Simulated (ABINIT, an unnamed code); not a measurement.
# SrGaSiH (P3m1): G0W0 on several meshes in ABINIT

Aim: the GW shift of SrGaSiH (P3m1) against the k mesh.

Method: LDA and many-body steps on it, plane waves, in ABINIT 10.8.3.

## Step 1: Set-up

Symmetry: P3m1, No. 156, trigonal system. The conventional cell has a = 4.188 Å, b = 4.188 Å, c = 5.003 Å, α = 90.00°, β = 90.00°, γ = 120.00°. Nearest to Sr lie 3 H at 2.47 Å and 3 Si at 3.28 Å and 3 Ga at 3.31 Å. Nearest to Ga lie 1 H at 1.77 Å and 3 Si at 2.47 Å. Si has 3 Ga at 2.47 Å and 3 Sr at 3.28 Å and 3 H at 3.33 Å nearest. Nearest to H lie 1 Ga at 1.77 Å and 3 Sr at 2.47 Å. Farther neighbours are not listed.

The cell and positions come from the Crystallography Open Database and are kept as given unless a step says otherwise.

## Step 2: Empty states on the mesh, 3×3×2 mesh, 155 bands

This step: ABINIT 10.8.3; DFT, LDA, plane waves, norm-conserving pseudopotentials.

The sums over transitions need many empty states on a uniform mesh; this step solves for them.

run.abi

```
acell 3*1.0 Angstrom
rprim 
  4.188100000006 -0.000000000001 0.000000000000
  -2.094050000002 3.627000993595 0.000000000000
  0.000000000000 0.000000000000 5.002500000000
ntypat 4
znucl 38 31 14 1
natom 4
typat 1 2 3 4
xred 
  0.000000000000 0.000000000000 0.000000000000
  0.666666666667 0.333333333333 0.549400000000
  0.333333333333 0.666666666667 0.444400000000
  0.666666666667 0.333333333333 0.903100000000
pp_dirpath "pseudos"
pseudos "Sr.upf, Ga.upf, Si.upf, H.upf"
ecut 45
ngkpt 3 3 2
nshiftk 1
shiftk 0 0 0
kptopt 1
chksymbreak 0
iscf -2
irdden 1
istwfk *1
nband 155
nbdbuf 14
tolwfr 1e-09
nstep 60
prtvol 0
indata_prefix "in"
outdata_prefix "out"
tmpdata_prefix "tmp"
```

The run is started by

```
OMP_NUM_THREADS=1 mpirun -n 4 abinit run.abi > log
```

Numbers of over 12 decimals in the logs are rounded to 6 here.

Log:

```text
.Version 10.8.3 of ABINIT. v10.8.2 released Aug 2026.

 Symmetries : space group P3 m 1 (#156); Bravais hP (primitive hexag.)
[... echo of the input left out ...]
== DATASET  1 ==================================================================
-   mpi_nproc: 4, omp_nthreads: 1 (-1 if OMP is not activated)

--- !DatasetInfo
iteration_state: {dtset: 1, }
dimensions: {natom: 4, nkpt: 6, mband: 155, nsppol: 1, nspinor: 1, nspden: 1, mpw: 7415, }
cutoff_energies: {ecut:  45.0, pawecutdg:  -1.0, }
[...]
2.83396    2.84704    2.84704    2.85282    2.87678    2.88406    2.88406    2.88480
   2.88480    2.91336    2.92938    2.92938    2.96370    2.96370    2.97149    2.98690
   2.98830    3.00120    3.00352
 prteigrs : prtvol=0 or 1, do not print more k-points.

== END DATASET(S) ==============================================================
================================================================================

 -outvars: echo values of variables after computation  --------
            nband         155
             nkpt           6
          spgroup         156
 [... the other variables as echoed above ...]

 Calculation completed.
```

Run time: 87 s. Hardware: 4 MPI ranks of Arm Neoverse V1, shared host; peak memory 0.43 GiB.

Numbers from this step:

```
gap                                                           : 0.6675 eV
k of the valence top                                          : 0, 0, 0.5
k of the conduction bottom                                    : 0.3333, 0.3333, 0
least direct gap                                              : 0.8800 eV
k points computed                                             : 6
lowest point of the top converged band, above the valence top : 67.5327 eV
```

On this mesh the gap is 0.667 eV.

The density comes from a self-consistent run that is not shown.

## Step 3: Screening, 3×3×2 mesh, 68 bands, screening to 114.3 eV

The RPA dielectric matrix is built and inverted for each q.

This step: RPA screening on LDA, plane waves, norm-conserving pseudopotentials.

run.abi, as its differences from that of step 2:

```diff
@@ -22,10 +22,11 @@
 chksymbreak 0
-iscf -2
-irdden 1
 istwfk *1
-nband 155
-nbdbuf 14
-tolwfr 1e-09
-nstep 60
-prtvol 0
+occopt 1
+irdwfk 1
+optdriver 3
+nband 68
+ecuteps 4.2
+inclvkb 2
+awtr 1
+symchi 1
 indata_prefix "in"
```

Log:

```text
.Version 10.8.3 of ABINIT. v10.8.2 released Aug 2026.

 Symmetries : space group P3 m 1 (#156); Bravais hP (primitive hexag.)
[... echo of the input left out ...]
== DATASET  1 ==================================================================
-   mpi_nproc: 4, omp_nthreads: 1 (-1 if OMP is not activated)

--- !DatasetInfo
iteration_state: {dtset: 1, }
dimensions: {natom: 4, nkpt: 6, mband: 68, nsppol: 1, nspinor: 1, nspden: 1, mpw: 7415, }
cutoff_energies: {ecut:  45.0, pawecutdg:  -1.0, }
electrons: {nelect:   3.60000000E+01, charge:   0.00000000E+00, occopt:   1.00000000E+00, tsmear:   1.00000000E-02, }

 SCREENING: Calculation of the susceptibility and dielectric matrices

 Based on a program developped by R.W. Godby, V. Olevano, G. Onida, and L. Reining.
 Incorporated in ABINIT by V. Olevano, G.-M. Rignanese, and M. Torrent.
.Using double precision arithmetic ; gwpc =  8

[... cell and pseudopotentials left out ...]
--------------------------------------------------------------------------------

 ==== K-mesh for the wavefunctions ====
 Number of points in the irreducible wedge :     6
[... list of points left out ...]
 Together with  6 symmetry operations and time-reversal symmetry
 yields    18 points in the full Brillouin Zone.

 ==== Q-mesh for the screening function ====
 Number of points in the irreducible wedge :     6
[... list of points left out ...]
 Together with  6 symmetry operations and time-reversal symmetry
 yields    18 points in the full Brillouin Zone.

 setmesh: FFT mesh size selected  =    27x   27x   40
          total number of points  =        29160

 vcoul_init : cutoff-mode = AUXILIARY_FUNCTION
 q-points for optical limit:   1
     1)      0.000010    0.000020    0.000030

- screening: taking advantage of time-reversal symmetry
- Maximum band index for partially occupied states nbvw = 18
- Remaining bands to be divided among processors   nbcw = 50
- Number of bands treated by each node ~12

 Number of electrons calculated from density =   36.0000; Expected =   36.0000
 average of density, n =  0.070203
 r_s =    1.5038
 omega_plasma =   25.5583 [eV]

 calculating chi0 at frequencies [eV] :
  1    0.000000E+00    0.000000E+00
  2    0.000000E+00    2.555834E+01

--------------------------------------------------------------------------------
  q-point number  1        q = ( 0.000000, 0.000000, 0.000000) [r.l.u.]
--------------------------------------------------------------------------------
[... chi0 elements left out ...]
 For q-point:  0.000010 0.000020 0.000030
  dielectric constant =  41.3595
  dielectric constant without local fields =  45.8927

  Average fulfillment of the sum rule on Im[epsilon] for q-point    1 :     39.13  [%]
[... wings left out ...]
  q-point number  2        q = ( 0.333333, 0.000000, 0.000000) [r.l.u.]
--------------------------------------------------------------------------------
[... chi0 elements left out ...]
  Average fulfillment of the sum rule on Im[epsilon] for q-point    2 :     44.89  [%]

 [... 4 further q-points ...]
```

It took 17 s on 4 MPI ranks; peak memory 0.83 GiB.

This step gave:

- ε∞ with local fields, on this mesh, along the program's q direction: 41.36
- the same without local fields: 45.89
- plasma frequency: 25.56 eV
- plane waves in the screening matrix: 225

Local fields lower ε∞ by 10 %. On a Γ-centred mesh this coarse the value itself is usually too large, while a short band sum pulls it down.

## Step 4: 3×3×2

The self-energy is evaluated for the states that the input lists, and the levels follow from it, in one-shot runs by the linearised quasiparticle equation.

This step: G0W0 on LDA, plane waves, norm-conserving pseudopotentials.

run.abi, as its differences from that of step 3:

```diff
@@ -25,8 +25,19 @@
 irdwfk 1
-optdriver 3
+optdriver 4
 nband 68
+gwcalctyp 0
+ecutsigx 45
+symsigma 1
+nkptgw 3
+kptgw 
+  0.0000000000 0.0000000000 0.5000000000
+  0.3333333333 0.3333333333 0.0000000000
+  0.0000000000 0.0000000000 0.0000000000
+bdgw 
+  16 21
+  17 20
+  17 21
 ecuteps 4.2
-inclvkb 2
-awtr 1
-symchi 1
+irdscr 1
+ppmodel 1
 indata_prefix "in"
```

Log:

```text
.Version 10.8.3 of ABINIT. v10.8.2 released Aug 2026.

 Symmetries : space group P3 m 1 (#156); Bravais hP (primitive hexag.)
[... echo of the input left out ...]
== DATASET  1 ==================================================================
-   mpi_nproc: 4, omp_nthreads: 1 (-1 if OMP is not activated)

--- !DatasetInfo
iteration_state: {dtset: 1, }
dimensions: {natom: 4, nkpt: 6, mband: 68, nsppol: 1, nspinor: 1, nspden: 1, mpw: 7415, }
cutoff_energies: {ecut:  45.0, pawecutdg:  -1.0, }
electrons: {nelect:   3.60000000E+01, charge:   0.00000000E+00, occopt:   1.00000000E+00, tsmear:   1.00000000E-02, }

 SIGMA: Calculation of the GW corrections

 Based on a program developped by R.W. Godby, V. Olevano, G. Onida, and L. Reining.
 Incorporated in ABINIT by V. Olevano, G.-M. Rignanese, and M. Torrent.
.Using double precision arithmetic ; gwpc =  8

[... cell and pseudopotentials left out ...]
--------------------------------------------------------------------------------

 ==== K-mesh for the wavefunctions ====
 Number of points in the irreducible wedge :     6
[... list of points left out ...]
 Together with  6 symmetry operations and time-reversal symmetry
 yields    18 points in the full Brillouin Zone.

 ==== Q-mesh for screening function ====
 Number of points in the irreducible wedge :     6
[... list of points left out ...]
 Together with  6 symmetry operations and time-reversal symmetry
 yields    18 points in the full Brillouin Zone.

 vcoul_init : cutoff-mode = AUXILIARY_FUNCTION
 q-points for optical limit:   1
     1)      0.000010    0.000020    0.000030
 setmesh: FFT mesh size selected  =    45x   45x   60
          total number of points  =       121500

 Number of electrons calculated from density =   36.0000; Expected =   36.0000
 average of density, n =  0.070203
 r_s =    1.5038
 omega_plasma =   25.5583 [eV]

 === KS Band Gaps ===
  >>>> For spin  1
   Minimum direct gap =   0.8800 [eV], located at k-point      :   0.0000  0.0000  0.5000
   Fundamental gap    =   0.6674 [eV], Top of valence bands at :   0.0000  0.0000  0.5000
                                       Bottom of conduction at :   0.3333  0.3333  0.0000
 SIGMA fundamental parameters:
 PLASMON POLE MODEL  1
 number of plane-waves for SigmaX                 7415
 number of plane-waves for SigmaC and W            225
 number of plane-waves for wavefunctions          7415
 number of bands                                    68
 number of independent spin polarizations            1
 number of spinorial components                      1
 number of k-points in IBZ                           6
 number of q-points in IBZ                           6
 number of symmetry operations                       6
 number of k-points in BZ                           18
 number of q-points in BZ                           18
 number of frequencies for dSigma/dE                 9
 frequency step for dSigma/dE [eV]                0.25
 number of omega for Sigma on real axis              0
 max omega for Sigma on real axis  [eV]           0.00
 zcut for avoiding poles [eV]                     0.10

 EPSILON^-1 parameters (SCR file):
 dimension of the eps^-1 matrix on file            225
 dimension of the eps^-1 matrix used               225
 number of plane-waves for wavefunctions          7415
 number of bands                                    68
 number of q-points in IBZ                           6
 number of frequencies                               2
 number of real frequencies                          1
 number of imag frequencies                          1

 matrix elements of self-energy operator (all in [eV])

 Perturbative Calculation

--- !SelfEnergy_ee
iteration_state: {dtset: 1, }
kpoint     : [   0.000,    0.000,    0.500, ]
spin       : 1
KS_gap     :    0.880
QP_gap     :    1.731
Delta_QP_KS:    0.851
data: !SigmaeeData |
     Band     E0 <VxcDFT>   SigX SigC(E0)      Z dSigC/dE  Sig(E)    E-E0       E
       16   5.890 -11.718 -13.136   1.445   0.776  -0.289 -11.697   0.021   5.911
       17   5.890 -11.718 -13.136   1.445   0.776  -0.289 -11.697   0.021   5.911
       18   6.154 -10.795 -12.022   1.115   0.775  -0.290 -10.881  -0.086   6.067
       19   7.034 -12.260  -7.595  -3.682   0.777  -0.286 -11.496   0.764   7.798
       20   7.826 -10.740  -6.174  -3.655   0.790  -0.266 -10.021   0.719   8.545
       21   7.826 -10.740  -6.174  -3.655   0.790  -0.266 -10.021   0.719   8.545

--- !SelfEnergy_ee
iteration_state: {dtset: 1, }
kpoint     : [   0.333,    0.333,    0.000, ]
spin       : 1
KS_gap     :    1.565
QP_gap     :    2.155
Delta_QP_KS:    0.589
data: !SigmaeeData |
     Band     E0 <VxcDFT>   SigX SigC(E0)      Z dSigC/dE  Sig(E)    E-E0       E
[...]
--- !SelfEnergy_ee
iteration_state: {dtset: 1, }
kpoint     : [   0.000,    0.000,    0.000, ]
spin       : 1
KS_gap     :    1.462
QP_gap     :    2.003
Delta_QP_KS:    0.541
data: !SigmaeeData |
     Band     E0 <VxcDFT>   SigX SigC(E0)      Z dSigC/dE  Sig(E)    E-E0       E
[...]
19   6.905 -11.241  -6.919  -3.544   0.779  -0.283 -10.635   0.606   7.511
       20   9.244 -10.669  -6.003  -3.960   0.778  -0.285 -10.119   0.549   9.794
       21   9.244 -10.669  -6.003  -3.960   0.778  -0.285 -10.119   0.549   9.794

== END DATASET(S) ==============================================================
================================================================================

 -outvars: echo values of variables after computation  --------
           etotal      0.0000000000E+00
            nband          68
             nkpt           6
          spgroup         156
 [... the other variables as echoed above ...]

 Calculation completed.
```

Elapsed: 9.4 s, on 4 MPI ranks; peak memory 0.66 GiB; 37 s of CPU time.

Numbers from this step:

* G0W0 gap on the points computed: 1.299 eV
* starting gap on the mesh: 0.6675 eV
* k of the valence top: 0, 0, 0.5
* k of the conduction bottom: 0.3333, 0.3333, 0
* Z at the valence top: 0.775
* Z at the conduction bottom: 0.793
* least direct G0W0 gap on the computed points: 1.731 eV

The gap on the mesh goes from 0.67 eV to 1.30 eV, a correction of +0.63 eV.

## Step 5: Empty states on the mesh, 3×3×4 mesh, 74 bands

This step: DFT, LDA, plane waves, norm-conserving pseudopotentials.

run.abi, as its differences from that of step 4:

```diff
@@ -17,3 +17,3 @@
 ecut 45
-ngkpt 3 3 2
+ngkpt 3 3 4
 nshiftk 1
@@ -22,22 +22,10 @@
 chksymbreak 0
+iscf -2
+irdden 1
 istwfk *1
-occopt 1
-irdwfk 1
-optdriver 4
-nband 68
-gwcalctyp 0
-ecutsigx 45
-symsigma 1
-nkptgw 3
-kptgw 
-  0.0000000000 0.0000000000 0.5000000000
-  0.3333333333 0.3333333333 0.0000000000
-  0.0000000000 0.0000000000 0.0000000000
-bdgw 
-  16 21
-  17 20
-  17 21
-ecuteps 4.2
-irdscr 1
-ppmodel 1
+nband 74
+nbdbuf 6
+tolwfr 1e-09
+nstep 60
+prtvol 0
 indata_prefix "in"
```

Log:

```text
.Version 10.8.3 of ABINIT. v10.8.2 released Aug 2026.

 Symmetries : space group P3 m 1 (#156); Bravais hP (primitive hexag.)
[... echo of the input left out ...]
== DATASET  1 ==================================================================
-   mpi_nproc: 4, omp_nthreads: 1 (-1 if OMP is not activated)

--- !DatasetInfo
iteration_state: {dtset: 1, }
dimensions: {natom: 4, nkpt: 10, mband: 74, nsppol: 1, nspinor: 1, nspden: 1, mpw: 7431, }
cutoff_energies: {ecut:  45.0, pawecutdg:  -1.0, }
[...]
1.32976    1.32976    1.35106    1.35106    1.36005    1.39928    1.40130    1.43548
   1.43548    1.49937    1.49937    1.51293    1.51293    1.53493    1.54202    1.54205
   1.56398    1.57647
 prteigrs : prtvol=0 or 1, do not print more k-points.

== END DATASET(S) ==============================================================
================================================================================

 -outvars: echo values of variables after computation  --------
            nband          74
             nkpt          10
          spgroup         156
 [... the other variables as echoed above ...]

 Calculation completed.
```

Run time: 46 s. Hardware: 4 MPI ranks; peak memory 0.39 GiB; 3.1 min of CPU time.

This step gave:

* gap: 0.6675 eV
* k of the valence top: 0, 0, 0.5
* k of the conduction bottom: 0.3333, 0.3333, 0
* least direct gap: 0.8800 eV
* k points computed: 10
* lowest point of the top converged band, above the valence top: 34.00 eV

On this mesh the gap is 0.667 eV.

## Step 6: Screening, 3×3×4 mesh, 68 bands, screening to 114.3 eV

This step: RPA screening on LDA, plane waves, norm-conserving pseudopotentials.

run.abi, as its differences from that of step 5:

```diff
@@ -22,10 +22,11 @@
 chksymbreak 0
-iscf -2
-irdden 1
 istwfk *1
-nband 74
-nbdbuf 6
-tolwfr 1e-09
-nstep 60
-prtvol 0
+occopt 1
+irdwfk 1
+optdriver 3
+nband 68
+ecuteps 4.2
+inclvkb 2
+awtr 1
+symchi 1
 indata_prefix "in"
```

Log:

```text
.Version 10.8.3 of ABINIT. v10.8.2 released Aug 2026.

 Symmetries : space group P3 m 1 (#156); Bravais hP (primitive hexag.)
[... echo of the input left out ...]
== DATASET  1 ==================================================================
-   mpi_nproc: 4, omp_nthreads: 1 (-1 if OMP is not activated)

--- !DatasetInfo
iteration_state: {dtset: 1, }
dimensions: {natom: 4, nkpt: 10, mband: 68, nsppol: 1, nspinor: 1, nspden: 1, mpw: 7431, }
cutoff_energies: {ecut:  45.0, pawecutdg:  -1.0, }
electrons: {nelect:   3.60000000E+01, charge:   0.00000000E+00, occopt:   1.00000000E+00, tsmear:   1.00000000E-02, }

 SCREENING: Calculation of the susceptibility and dielectric matrices

 Based on a program developped by R.W. Godby, V. Olevano, G. Onida, and L. Reining.
 Incorporated in ABINIT by V. Olevano, G.-M. Rignanese, and M. Torrent.
.Using double precision arithmetic ; gwpc =  8

[... cell and pseudopotentials left out ...]
--------------------------------------------------------------------------------

 ==== K-mesh for the wavefunctions ====
 Number of points in the irreducible wedge :    10
[... list of points left out ...]
 Together with  6 symmetry operations and time-reversal symmetry
 yields    36 points in the full Brillouin Zone.

 ==== Q-mesh for the screening function ====
 Number of points in the irreducible wedge :    10
[... list of points left out ...]
 Together with  6 symmetry operations and time-reversal symmetry
 yields    36 points in the full Brillouin Zone.

 setmesh: FFT mesh size selected  =    27x   27x   40
          total number of points  =        29160

 vcoul_init : cutoff-mode = AUXILIARY_FUNCTION
 q-points for optical limit:   1
     1)      0.000010    0.000020    0.000030

- screening: taking advantage of time-reversal symmetry
- Maximum band index for partially occupied states nbvw = 18
- Remaining bands to be divided among processors   nbcw = 50
- Number of bands treated by each node ~12

 Number of electrons calculated from density =   36.0000; Expected =   36.0000
 average of density, n =  0.070203
 r_s =    1.5038
 omega_plasma =   25.5583 [eV]

 calculating chi0 at frequencies [eV] :
  1    0.000000E+00    0.000000E+00
  2    0.000000E+00    2.555834E+01

--------------------------------------------------------------------------------
  q-point number  1        q = ( 0.000000, 0.000000, 0.000000) [r.l.u.]
--------------------------------------------------------------------------------
[... chi0 elements left out ...]
 For q-point:  0.000010 0.000020 0.000030
  dielectric constant =  34.2740
  dielectric constant without local fields =  38.0295

  Average fulfillment of the sum rule on Im[epsilon] for q-point    1 :     39.13  [%]
[... wings left out ...]
  q-point number  2        q = ( 0.333333, 0.000000, 0.000000) [r.l.u.]
--------------------------------------------------------------------------------
[... chi0 elements left out ...]
  Average fulfillment of the sum rule on Im[epsilon] for q-point    2 :     44.85  [%]

 [... 8 further q-points ...]
```

Wall time 40 s (4 MPI ranks); peak memory 1.1 GiB.

This step gave:

| Quantity | Value |
| --- | --- |
| ε∞ with local fields, on this mesh, along the program's q direction | 34.27 |
| the same without local fields | 38.03 |
| plasma frequency | 25.56 eV |
| plane waves in the screening matrix | 225 |

(Part 1 of 2 ends here.)

[Paths, hosts, dates, memory and timing lines, banners, echoed tables and standing remarks are left out of the program output.]

[Logs are printed without paths, hosts, clocks, repeated set-up lines and the standing remarks that a program may print on its own settings, such as how far it seeks lower states.]

[Runs of the session that timed out or met a known fault of the program may be left out.]

[Hosts, paths, dates, database ids (printed as entryN), source tags and the programs' standing remarks are cut or masked in the printed files.]

[G0W0 gaps are taken among the corrected bands and points alone; a level outside them can change the order at an edge.]

[Where the unnamed code stands beside ABINIT at settings called matched, ABINIT's density can come from a denser mesh and the files from another edition; pairs whose starting gaps differed by over 0.03 eV were left out, so agreement reads better than it is.]
